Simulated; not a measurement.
**The substitutional impurity Bi_Ga in GaN (P6_3mc) at charge −1**

One charge state (−1) of a substitutional impurity in GaN (P6_3mc), run in a cell of 72 host atoms with 1 Ga taken out and 1 Bi put in.

Calculated with an electronic-structure code; plane-wave PAW DFT, r2SCAN; relaxation and single points of a defect supercell at fixed charge in a uniform background.

## (1) The starting structure

The cell holds 72 atoms: 35 Ga, 36 N and 1 Bi. Its edges and angles: a = 9.550 Å, b = 9.550 Å, c = 10.368 Å, α = 90.0°, β = 90.0°, γ = 120.0°. It derives from GaN (space group P6_3mc). Nearest the centre at fractional (0.444, 0.556, 0.500): Bi34 at 0.00 Å, N11 at 1.95 Å, N43 at 1.95 Å, N35 at 1.95 Å, N40 at 1.95 Å, Ga9 at 3.18 Å, Ga13 at 3.18 Å, Ga41 at 3.18 Å. The cell carries charge −1.

Coordinates:

```xyz
72
Lattice="9.5498 0.0000 0.0000 -4.7749 8.2704 0.0000 0.0000 0.0000 10.3677" Properties=species:S:1:pos:R:3 pbc="T T T"
Ga    1.5916    0.9189    2.5873
Ga    0.0000    1.8379    5.1792
N     1.5916    0.9189    4.5405
N     0.0000    1.8379    1.9486
Ga    1.5916    0.9189    7.7711
Ga    0.0000    1.8379   10.3630
N     1.5916    0.9189    9.7243
N     0.0000    1.8379    7.1324
Ga    0.0000    3.6757    2.5873
Ga   -1.5916    4.5947    5.1792
N     0.0000    3.6757    4.5405
N    -1.5916    4.5947    1.9486
Ga    0.0000    3.6757    7.7711
Ga   -1.5916    4.5947   10.3630
N     0.0000    3.6757    9.7243
N    -1.5916    4.5947    7.1324
Ga   -1.5916    6.4325    2.5873
Ga   -3.1833    7.3515    5.1792
N    -1.5916    6.4325    4.5405
N    -3.1833    7.3515    1.9486
Ga   -1.5916    6.4325    7.7711
Ga   -3.1833    7.3515   10.3630
N    -1.5916    6.4325    9.7243
N    -3.1833    7.3515    7.1324
Ga    4.7749    0.9189    2.5873
Ga    3.1833    1.8379    5.1792
N     4.7749    0.9189    4.5405
N     3.1833    1.8379    1.9486
Ga    4.7749    0.9189    7.7711
Ga    3.1833    1.8379   10.3630
N     4.7749    0.9189    9.7243
N     3.1833    1.8379    7.1324
Ga    3.1833    3.6757    2.5873
Bi    1.5916    4.5947    5.1792
N     3.1833    3.6757    4.5405
N     1.5916    4.5947    1.9486
Ga    3.1833    3.6757    7.7711
Ga    1.5916    4.5947   10.3630
N     3.1833    3.6757    9.7243
N     1.5916    4.5947    7.1324
Ga    1.5916    6.4325    2.5873
Ga    0.0000    7.3515    5.1792
N     1.5916    6.4325    4.5405
N     0.0000    7.3515    1.9486
Ga    1.5916    6.4325    7.7711
Ga    0.0000    7.3515   10.3630
N     1.5916    6.4325    9.7243
N     0.0000    7.3515    7.1324
Ga    7.9582    0.9189    2.5873
Ga    6.3665    1.8379    5.1792
N     7.9582    0.9189    4.5405
N     6.3665    1.8379    1.9486
Ga    7.9582    0.9189    7.7711
Ga    6.3665    1.8379   10.3630
N     7.9582    0.9189    9.7243
N     6.3665    1.8379    7.1324
Ga    6.3665    3.6757    2.5873
Ga    4.7749    4.5947    5.1792
N     6.3665    3.6757    4.5405
N     4.7749    4.5947    1.9486
Ga    6.3665    3.6757    7.7711
Ga    4.7749    4.5947   10.3630
N     6.3665    3.6757    9.7243
N     4.7749    4.5947    7.1324
Ga    4.7749    6.4325    2.5873
Ga    3.1833    7.3515    5.1792
N     4.7749    6.4325    4.5405
N     3.1833    7.3515    1.9486
Ga    4.7749    6.4325    7.7711
Ga    3.1833    7.3515   10.3630
N     4.7749    6.4325    9.7243
N     3.1833    7.3515    7.1324
```

Known beforehand: the electronic dielectric constant, (5.83, 5.83, 6.02), and the static one, (10.10, 10.10, 11.19), computed on the host (DFPT, PBEsol, on the r2SCAN cell), and a cell off the functional's own equilibrium shifts the ionic part.

The cell's shortest repeat is 9.5 Å.

The run is spin-polarised, with the moment locked to 1 μB.

## (2) Relaxation, r2SCAN

Random displacements of about 0.05 Å break the site symmetry at the start, so that the relaxation can reach a distorted minimum if there is one. Forces are taken at one point at (¼, ¼, ¼). The cell holds 1 electron more than the neutral one, with a uniform background that keeps it neutral on the whole. The electron count is odd, so at least one spin is unpaired; this run locks the moment at 1 μB.

Contents of qm1_M1.relax/input.yaml:

```yaml
crystal:
  lattice:
    - [3.18327254, 0.0, 0.0]
    - [-1.59163627, 2.75679489, 0.0]
    - [0.0, 0.0, 5.18383161]
  atoms:
    - { symbol: Ga, position: [0.66666667, 0.33333333, 0.49910624] }
    - { symbol: Ga, position: [0.33333333, 0.66666667, 0.99910624] }
    - { symbol: "N", position: [0.66666667, 0.33333333, 0.87589376] }
    - { symbol: "N", position: [0.33333333, 0.66666667, 0.37589376] }
  supercell: [3, 3, 2]
  defects: [{ substitution: { at: 33, symbol: Bi } }]
total_charge: -1
basis:
  ecutwfc: 500
  xc_grid: 2
hamiltonian:
  xc: r2scan
  pseudopotentials: { kind: paw, paw: { folder: soft_1 } }
kpoints:
  mp_grid: { grid: [1, 1, 1], shift: [0.25, 0.25, 0.25] }
magnetization:
  spin_polarized: true
  initial_magnetization: 1
  spin_locking: { lock_magnetization: hard }
scf:
  occupations: { method: fixed }
  max_iter: 60
output:
  forces: true
  charged_corrections: { epsilon: [5.83, 5.83, 6.02], static_epsilon: [10.1, 10.1, 11.19] }
relax:
  f_tol: 0.02
  max_steps: 80
  random_displacement: { amplitude: 0.05, seed: 2475 }
checkpoint:
  write: "../qm1_M1.relax.run"
  compress: false
  write_wavefunctions: true
  write_every: 100000
```

Run with:

```sh
$ dft run input.yaml --threads 8 --pin off --max-ram 15073MiB --backend cpu --events-out ev --progress --plain --runs-dir out
```

Numbers of over 12 decimals in the logs are rounded to 6 here.

Output:

```text
[... repeated set-up lines and file paths are left out, and long positions are rounded to six places ...]
Warning: This run holds its total moment fixed (magnetization.spin_locking.lock_magnetization: hard) and mixes its density by anderson or broyden (scf.mixing.algorithm, typed or taken by auto). [...]
Engine: dft, aarch64-unknown-linux-gnu
Pseudopotentials: kind: paw
Pseudopotential: Ga, paw, valence charge 13, recommended cutoff 500 eV (meta_gga), soft_1/Ga.paw
Pseudopotential: N, paw, valence charge 5, recommended cutoff 500 eV (meta_gga), soft_1/N.paw
Pseudopotential: Bi, paw, valence charge 15, recommended cutoff 500 eV (meta_gga), soft_1/Bi.paw
Functional definition: r2SCAN
  parameter k0 = 0.174
  parameter k1 = 0.065
  parameter a1 = 4.9479
  exchange = r2scan_x(k0 = k0, k1 = k1, a1 = a1)
  correlation = r2scan_c
Crystal: 72 atoms, lattice volume = 818.845 Å³
Basis set: ecut = 500 eV, 20899 PW (Γ), exchange–correlation on 144×144×160 points (8 copies of the dense FFT grid, shifted against one another)
Bands: 398, of which v1, the nominal top of the filled ones, is band 326 counted from 1 (325 counted from 0)
Symmetry: 1 space group operations
k-points: 1
Non-local potential: Ga, projectors of the file, l = 0: 2, l = 1: 2, l = 2: 3, l = 3: 1
Non-local potential: N, projectors of the file, l = 0: 2, l = 1: 2, l = 2: 1
Non-local potential: Bi, projectors of the file, l = 0: 2, l = 1: 2, l = 2: 2, l = 3: 1
PAW form: soft (Blöchl's): semilocal exchange-correlation on the pseudo side does not see the compensation charge
PAW frozen core: Ga, regenerated for the run's functional (the file was generated under x = pbe(κ = 0.804, μ = 0.219515), c = pbe(β = 0.066725))
PAW frozen core: N, regenerated for the run's functional (the file was generated under x = pbe(κ = 0.804, μ = 0.219515), c = pbe(β = 0.066725))
PAW frozen core: Bi, regenerated for the run's functional (the file was generated under x = pbe(κ = 0.804, μ = 0.219515), c = pbe(β = 0.066725))
PAW one-centre angular grid: Ga, 590 points (default); XC on 160 Gauss nodes
PAW one-centre angular grid: N, 302 points (default); XC on 160 Gauss nodes
PAW one-centre angular grid: Bi, 590 points (default); XC on 160 Gauss nodes
Initial density: superposition of atomic densities (chi_scale 0.1, normalization cell, long waves kept (reshape's long-wave potential 0.07 eV rms))
Starting moments: Σ|m| = 1 μB on 72 of 72 sites
Initial wavefunctions: pseudopotential atomic-orbital guess
Functional: x = r2scan, c = r2scan; τ floored in thin density (d = 2e-4 eV/Å³)
SCF iter   1: F=—  HF=-158966.355575 eV  |F-HF|=—  |Δ(HF+E_count)|=         —  Δρ=5.66e-2 (↑5.53e-2 ↓5.66e-2)  dr2=8.90e1  dr2_τ=2.71e0  dr2_m=3.11e-2  M=1.000 μB ∫|m|=1.030 μB  β_m=1.20  ethr=3.10e-3  ⟨swp⟩=4.0  Hψ=2730  notcnv=0  defer=138
preconditioner: auto → Resta (q_TF=auto, 2.626 Å⁻¹)  ε∞=4.4  [insulator: Δε(μ)=0.428 eV  Ē_g=17.890 eV  n_scr=236 (ndim 8)  ℏωp=33.1 eV  f_vac=0.000  ε∞_Penn≈4.4]
spin=Collinear: Resta preconditioning applied to the charge; magnetization (m = ρ↑ − ρ↓) channel mixes plain (no charge-response kernel on spin).
SCF iter   2: F=—  HF=-158952.146510 eV  |F-HF|=—  |Δ(HF+E_count)|=    1.42e1  Δρ=3.54e-2 (↑3.54e-2 ↓3.50e-2)  dr2=3.10e1  dr2_τ=1.34e-1  dr2_m=9.83e-4  M=1.000 μB ∫|m|=1.124 μB  β_m=1.20  ethr=3.10e-3  ⟨swp⟩=2.0  Hψ=1510  notcnv=0  defer=130  κ⁻¹=1.0e0(r=1)
SCF iter   3: F=—  HF=-158949.850774 eV  |F-HF|=—  |Δ(HF+E_count)|=    2.30e0  Δρ=1.68e-2 (↑1.63e-2 ↓1.68e-2)  dr2=4.84e0  dr2_τ=2.94e-2  dr2_m=2.00e-3  M=1.000 μB ∫|m|=1.163 μB  β_m=1.20  ethr=3.10e-3  ⟨swp⟩=2.0  Hψ=1308  notcnv=0  defer=136  κ⁻¹=7.5e-2(r=2)
SCF iter   4: F=—  HF=-158949.954961 eV  |F-HF|=—  |Δ(HF+E_count)|=   1.04e-1  Δρ=9.53e-3 (↑9.53e-3 ↓9.38e-3)  dr2=1.57e0  dr2_τ=1.54e-2  dr2_m=2.89e-4  M=1.000 μB ∫|m|=1.139 μB  β_m=1.20  ethr=7.43e-4  ⟨swp⟩=2.0  Hψ=874  notcnv=0  defer=141  κ⁻¹=9.5e-3(r=3)
SCF iter   5: F=—  HF=-158949.893392 eV  |F-HF|=—  |Δ(HF+E_count)|=   6.16e-2  Δρ=2.13e-3 (↑2.13e-3 ↓1.89e-3)  dr2=7.01e-2  dr2_τ=6.59e-4  dr2_m=6.85e-4  M=1.000 μB ∫|m|=1.120 μB  β_m=1.20  ethr=2.42e-4  ⟨swp⟩=3.0  Hψ=1316  notcnv=0  defer=140  κ⁻¹=2.1e-4(r=4)
SCF iter   6: F=—  HF=-158949.932369 eV  |F-HF|=—  |Δ(HF+E_count)|=   3.90e-2  Δρ=1.56e-3 (↑1.29e-3 ↓1.56e-3)  dr2=3.04e-2  dr2_τ=1.86e-4  dr2_m=2.87e-4  M=1.000 μB ∫|m|=1.135 μB  β_m=1.20  ethr=1.08e-5  ⟨swp⟩=2.0  Hψ=1305  notcnv=0  defer=141  κ⁻¹=1.7e-4(r=5)
SCF iter   7: F=—  HF=-158949.954613 eV  |F-HF|=—  |Δ(HF+E_count)|=   2.22e-2  Δρ=4.84e-4 (↑4.84e-4 ↓4.24e-4)  dr2=3.44e-3  dr2_τ=3.24e-5  dr2_m=1.14e-4  M=1.000 μB ∫|m|=1.139 μB  β_m=1.20  ethr=4.68e-6  ⟨swp⟩=2.0  Hψ=1305  notcnv=0  defer=141  κ⁻¹=4.3e-5(r=6)
SCF iter   8: F=—  HF=-158949.955120 eV  |F-HF|=—  |Δ(HF+E_count)|=   5.07e-4  Δρ=1.70e-4 (↑1.70e-4 ↓1.67e-4)  dr2=5.02e-4  dr2_τ=6.99e-6  dr2_m=2.66e-6  M=1.000 μB ∫|m|=1.131 μB  β_m=1.20  ethr=5.28e-7  ⟨swp⟩=2.0  Hψ=1451  notcnv=0  defer=141  κ⁻¹=3.8e-6(r=7)
SCF iter   9: F=—  HF=-158949.955558 eV  |F-HF|=—  |Δ(HF+E_count)|=   4.37e-4  Δρ=7.98e-5 (↑7.40e-5 ↓7.98e-5)  dr2=1.17e-4  dr2_τ=1.84e-6  dr2_m=1.30e-6  M=1.000 μB ∫|m|=1.131 μB  β_m=1.20  ethr=7.71e-8  ⟨swp⟩=2.0  Hψ=1309  notcnv=0  defer=141  κ⁻¹=2.1e-6(r=8)
SCF iter  10: F=—  HF=-158949.955779 eV  |F-HF|=—  |Δ(HF+E_count)|=   2.22e-4  Δρ=3.80e-5 (↑3.80e-5 ↓3.60e-5)  dr2=2.19e-5  dr2_τ=2.57e-7  dr2_m=3.35e-7  M=1.000 μB ∫|m|=1.132 μB  β_m=1.20  ethr=1.79e-8  ⟨swp⟩=2.0  Hψ=1306  notcnv=0  defer=141  κ⁻¹=1.0e-6(r=8)
SCF iter  11: F=—  HF=-158949.955829 eV  |F-HF|=—  |Δ(HF+E_count)|=   4.91e-5  Δρ=2.62e-5 (↑2.46e-5 ↓2.62e-5)  dr2=9.45e-6  dr2_τ=7.49e-8  dr2_m=6.41e-8  M=1.000 μB ∫|m|=1.132 μB  β_m=1.20  ethr=1.54e-9  ⟨swp⟩=3.0  Hψ=2096  notcnv=0  κ⁻¹=7.7e-7(r=8)
SCF iter  12: F=—  HF=-158949.955842 eV  |F-HF|=—  |Δ(HF+E_count)|=   1.33e-5  Δρ=1.40e-5 (↑1.40e-5 ↓1.27e-5)  dr2=2.61e-6  dr2_τ=2.54e-8  dr2_m=7.72e-8  M=1.000 μB ∫|m|=1.131 μB  β_m=1.20  ethr=1.45e-9  ⟨swp⟩=3.0  Hψ=2106  notcnv=0  κ⁻¹=4.7e-7(r=8)
SCF iter  13: F=-158949.955845 eV  HF=-158949.955845 eV  |F-HF|=1.45e-7  |Δ(HF+E_count)|=   3.09e-6  Δρ=2.86e-6 (↑2.80e-6 ↓2.86e-6)  dr2=1.63e-7  dr2_τ=1.54e-9  dr2_m=1.18e-8  M=1.000 μB ∫|m|=1.132 μB  ethr=4.02e-10  ⟨swp⟩=3.0  Hψ=2082  notcnv=0
SCF 1 converged in 13 iterations: F = -158949.955845 eV  dr2 = 1.63e-7
  greatest PAW one-centre occupation: 0.994 electrons in one spin orbital (limit 2), on the Ga atom at site 68 (counted from 0), in its partial waves of l = 2
[...]
relax step   6: F+E_penalty+E_count = -158956.09612327 eV  Δ(F+E_penalty+E_count) = -9.006e-2 eV  max|allowed force component| = 1.597e-1 eV/Å  Δτ_max = 0.0773 Å  (12 SCF iters, accepted)
relax step   7: F+E_penalty+E_count = -158956.07956410 eV  Δ(F+E_penalty+E_count) = +1.656e-2 eV  max|allowed force component| = 5.197e-1 eV/Å  Δτ_max = 0.1000 Å  (9 SCF iters, dr2 threshold 2.40e-6 eV, rejected (line search))
relax step   8: F+E_penalty+E_count = -158956.10629309 eV  Δ(F+E_penalty+E_count) = -1.017e-2 eV  max|allowed force component| = 1.002e-1 eV/Å  Δτ_max = 0.0500 Å  (11 SCF iters, accepted)
relax step   9: F+E_penalty+E_count = -158956.10992459 eV  Δ(F+E_penalty+E_count) = -3.631e-3 eV  max|allowed force component| = 5.187e-2 eV/Å  Δτ_max = 0.0129 Å  (8 SCF iters, dr2 threshold 9.43e-7 eV, accepted)
relax step  10: F+E_penalty+E_count = -158956.11029631 eV  Δ(F+E_penalty+E_count) = -3.717e-4 eV  max|allowed force component| = 1.695e-2 eV/Å  Δτ_max = 0.0036 Å  (7 SCF iters, dr2 threshold 7.21e-7 eV, accepted)
iter 1 solved again at ethr=4.41e-12 eV; its pass at ethr=3.10e-3 eV (dr2=2.87e-8 eV) is discarded
SCF iter   1: F=—  HF=-158956.110296 eV  |F-HF|=—  |Δ(HF+E_count)|=         —  Δρ=1.14e-6 (↑1.11e-6 ↓1.14e-6)  dr2=2.86e-8  dr2_τ=3.12e-10  dr2_m=9.03e-10  M=1.000 μB ∫|m|=1.140 μB  β_m=1.20  ethr=4.41e-12  ⟨swp⟩=2.5  Hψ=2662  notcnv=0  defer=130
SCF iter   2: F=-158956.110296 eV  HF=-158956.110296 eV  |F-HF|=2.79e-8  |Δ(HF+E_count)|=   2.64e-8  Δρ=7.76e-7 (↑7.72e-7 ↓7.76e-7)  dr2=1.46e-8  dr2_τ=1.07e-10  dr2_m=6.05e-11  M=1.000 μB ∫|m|=1.140 μB  ethr=4.40e-12  ⟨swp⟩=1.0  Hψ=1903  notcnv=0
SCF 11 converged in 2 iterations: F = -158956.110296 eV  dr2 = 1.46e-8
relax step  11: F+E_penalty+E_count = -158956.11029631 eV  Δ(F+E_penalty+E_count) = -8.615e-9 eV  max|allowed force component| = 1.693e-2 eV/Å  Δτ_max = 0.0000 Å  (2 SCF iters, accepted)
NSCF: frozen V_eff on 1 k-points
the band table was solved once a step of the walk had ended and its energy, with any forces and stress, was formed, with the checks that follow a solve (2992 applications of the Hamiltonian). They found nothing against the state; [...]
iter 1 solved again at ethr=2.25e-12 eV; its pass at ethr=3.10e-3 eV (dr2=1.46e-8 eV) is discarded
SCF iter   1: F=—  HF=-158956.110296 eV  |F-HF|=—  |Δ(HF+E_count)|=         —  Δρ=7.76e-7 (↑7.72e-7 ↓7.76e-7)  dr2=1.46e-8  dr2_τ=1.07e-10  dr2_m=6.15e-11  M=1.000 μB ∫|m|=1.140 μB  β_m=1.20  ethr=2.25e-12  ⟨swp⟩=2.0  Hψ=2823  notcnv=0
SCF iter   2: F=-158956.110296 eV  HF=-158956.110296 eV  |F-HF|=1.66e-8  |Δ(HF+E_count)|=   1.45e-8  Δρ=5.85e-7 (↑5.82e-7 ↓5.85e-7)  dr2=8.49e-9  dr2_τ=6.01e-11  dr2_m=5.87e-12  M=1.000 μB ∫|m|=1.140 μB  ethr=2.24e-12  ⟨swp⟩=2.0  Hψ=1455  notcnv=0
SCF 12 converged in 2 iterations: F = -158956.110296 eV  dr2 = 8.49e-9
NSCF: frozen V_eff on 1 k-points
the band table was solved once a step of the walk had ended and its energy, with any forces and stress, was formed, with the checks that follow a solve (2204 applications of the Hamiltonian). They found nothing against the state; [...]
SCF converged after 2 iterations
Stability not checked: this state was not tested for a lower state beside it, because the mixer in use, unlike msr1, does not test its closes by its own steps (another_mixer; see scf.mixing.algorithm and scf.lower_state_search)
Magnetization: 1.0000 μB (326.0000 up, 325.0000 down)
Absolute magnetization: 1.1439 μB (∫|ρ↑−ρ↓|, with the PAW one-centre terms)
Spin contamination: 0.0049 ħ² per cell (⟨S²⟩ above its minimum at these occupations)
Per-site moments (μB) at R_I (Å): [(0.000468553, 0.798028), (0.000888996, 0.789711), (0.00642173, 0.799609), [... 69 left out ...]
Free energy (F): -158956.110296 eV
Harris-Foulkes:  -158956.110296 eV  (|F-HF|=1.66e-8)
Internal energy: -158956.110296 eV  (E = F + TS)
E sigma→0 (E₀):  -158956.110296 eV
Fermi energy:    12.843236 (↑ 12.843236, ↓ 11.210488) eV
--- Per-component energies (eV) ---
  E_band       = -437.781991
  E_kinetic    = 8837.894989
  E_local      = -50637.346578  (includes V_loc(G=0)·N_el)
  E_nonlocal   = -1406.830053
  E_hartree    = 31894.922310
  E_xc         = -4275.644998
  E_vxc        = -5155.115241  (∫ρ·V_xc dr)
  E_paw        = -85768.743703  (= ΣΔE_a)
  E_vpaw       = -16148.794085  (= ΣTr[D̂ρ^β])
  E_aug_tail   = 0.001042  (compensation charges beyond the density's cutoff)
  E_vtau       = 282.563624  (kinetic-family band-sum trace: ∫τ·v_τ [+ j·A + Jᵃ·Aᵃ] dr)
  E_ewald      = -57577.317047
  E_core_change = -23.046258  (= ΣΔE_core)
  E_smearing   = -0.000000  (= −TS)
  E_closure    = -0.000000  (closes the sum)
  E_deformation_potential = -18.352991  (in the stress; not in F)
  Σ components = -158956.110296   (vs F -158956.110296, Δ=0.00e0)
--- Forces (eV/Å), atoms counted from 1 ---
  atom   1  Ga    -0.00214660    -0.00145230    -0.00068651
  atom   2  Ga    -0.00177022    -0.00380434    -0.00012380
  [... 6 atoms left out ...]
  atom   9  Ga     0.00295708     0.00127006    -0.00554380
  [... 1 atom left out ...]
  atom  11  N      0.00197400    -0.00638655     0.00598019
  [... 1 atom left out ...]
  atom  13  Ga    -0.00632299     0.00102503    -0.00167277
  [... 19 atoms left out ...]
  atom  33  Ga    -0.00244084    -0.00030288    -0.00678557
  atom  34  Bi    -0.00580829     0.01302980    -0.00877093
  atom  35  N     -0.00497489     0.00415459     0.00492074
  [... 4 atoms left out ...]
  atom  40  N     -0.00123261     0.00099230     0.01077915
  atom  41  Ga    -0.00064103     0.00176482    -0.00730419
  [... 1 atom left out ...]
  atom  43  N      0.00459126    -0.01692753     0.01392294
  [... 1 atom left out ...]
  atom  45  Ga    -0.00047089     0.00170407    -0.00355087
  [... 27 atoms left out ...]
  max |Σ_I F_I| component: 3.63e-3 eV/Å
--- Charged-cell corrections in eV (Makov–Payne, q = -1.000 e, ε = [10.100, 10.100, 11.190]) ---
  F (periodic)     = -158956.110296  (uncorrected; the corrections below are reported, never added to it)
  E_corr1          = +0.209877  (monopole, q²α_M/2ε̄L, of the cell on which ε is isotropic)
  F Makov-Payne    = -158955.900419  (F + E_corr1; no measured alignment; for a localised charge, not one spread in a band: unchecked)
  no potential alignment in this run, which stands beside a crystal: run the host's input off dft write-host-input, and read the two finished runs by dft place-levels (neither reads a slab, a wire or a sheet, whose cell leaves a vacuum)
--- Band table (eV) ---
  k-point 0 ↑: bands = ["-12.2061", "-12.1574", "-12.0913", "-12.0547", [... 390 left out ...] "19.0237", "19.0721", "19.1655", "19.2112"]
  k-point 0 ↓: bands = ["-12.1987", "-12.1514", "-12.0358", "-11.9844", [... 390 left out ...] "19.0535", "19.0980", "19.1994", "19.2495"]
--- Relaxed structure (11 steps of the walk, 9 accepted, 0 SCFs on fresh bases) ---
  F+E_penalty+E_count = -158956.11029631 eV   max|allowed force component| = 1.693e-2 eV/Å
  atoms:
    - { symbol: Ga, position: [0.221378, 0.109696, 0.249322] }
    - { symbol: Ga, position: [0.112107, 0.225428, 0.498095] }
    [... 6 atoms left out ...]
    - { symbol: Ga, position: [0.219393, 0.443400, 0.241140] }
    [... 1 atom left out ...]
    - { symbol: N, position: [0.195666, 0.435036, 0.422220] }
    [... 1 atom left out ...]
    - { symbol: Ga, position: [0.216471, 0.440174, 0.759057] }
    [... 19 atoms left out ...]
    - { symbol: Ga, position: [0.557188, 0.440999, 0.238497] }
    - { symbol: Bi, position: [0.456252, 0.547949, 0.517377] }
    - { symbol: N, position: [0.574214, 0.423097, 0.419067] }
    [... 4 atoms left out ...]
    - { symbol: N, position: [0.444201, 0.554664, 0.746411] }
    - { symbol: Ga, position: [0.554827, 0.778871, 0.240488] }
    [... 1 atom left out ...]
    - { symbol: N, position: [0.562705, 0.802393, 0.421997] }
    [... 1 atom left out ...]
    - { symbol: Ga, position: [0.559119, 0.782635, 0.759461] }
    [... 27 atoms left out ...]
```

The job ended after 6.3 min (8 threads of Arm Neoverse V2, shared host; peak memory 5.1 GiB; 49 min of CPU time).

The steps of the relaxation:

```
step  energy less that of the first step (eV)  largest force component (eV/Å)
   1                                   0.0000                          8.2940
   2                                  -4.6855                          3.0322
   3                                  -5.9096                          0.4585
   4                                  -6.0502                          0.5211
   5                                  -5.9914                          1.0094
   6                                  -6.1403                          0.1597
   7                                  -6.1237                          0.5197
   8                                  -6.1504                          0.1002
   9                                  -6.1541                          0.0519
  10                                  -6.1545                          0.0169
  11                                  -6.1545                          0.0169
```

Relaxation steps 5, 7 were tried and not accepted.

The atoms that moved most (Å, from the sites as typed, ahead of the random displacement, the mean shift of all atoms taken out):

```csv
atom,dx,dy,dz,length
N40,0.000,0.001,0.605,0.605
N35,0.278,-0.168,-0.197,0.380
N11,-0.211,-0.069,-0.164,0.276
N43,-0.051,0.212,-0.166,0.274
Bi34,0.147,-0.055,0.184,0.242
Ga37,0.052,-0.027,0.118,0.132
Ga33,0.030,-0.020,-0.115,0.121
N47,-0.008,0.071,0.090,0.115
```

The largest force component ends at 0.0169 eV/Å, within the tolerance of 0.02 eV/Å. The energy fell by 6.15 eV, counted from the randomly displaced start.

Neighbours of Bi34 at the end:

```csv
atom,distance (Å)
N35,2.252
N43,2.334
N11,2.376
N40,2.380
Ga58,3.066
Ga37,3.069
Ga26,3.104
Ga66,3.135
Ga45,3.176
Ga2,3.195
```

(Part 1 of 2 ends here.)

[Logs are printed without paths, hosts, clocks, repeated set-up lines and the standing remarks that a program may print on its own settings, such as how far it seeks lower states.]

[Hosts, paths, dates, database ids (printed as entryN), source tags and the programs' standing remarks are cut or masked in the printed files.]

[A defect's name tells the site on which it was built; relaxed atoms can leave that site.]

[For some hosts the program warned that the k-mesh of the response run may be too coarse for force constants and the static dielectric constant; such warnings are not shown here.]
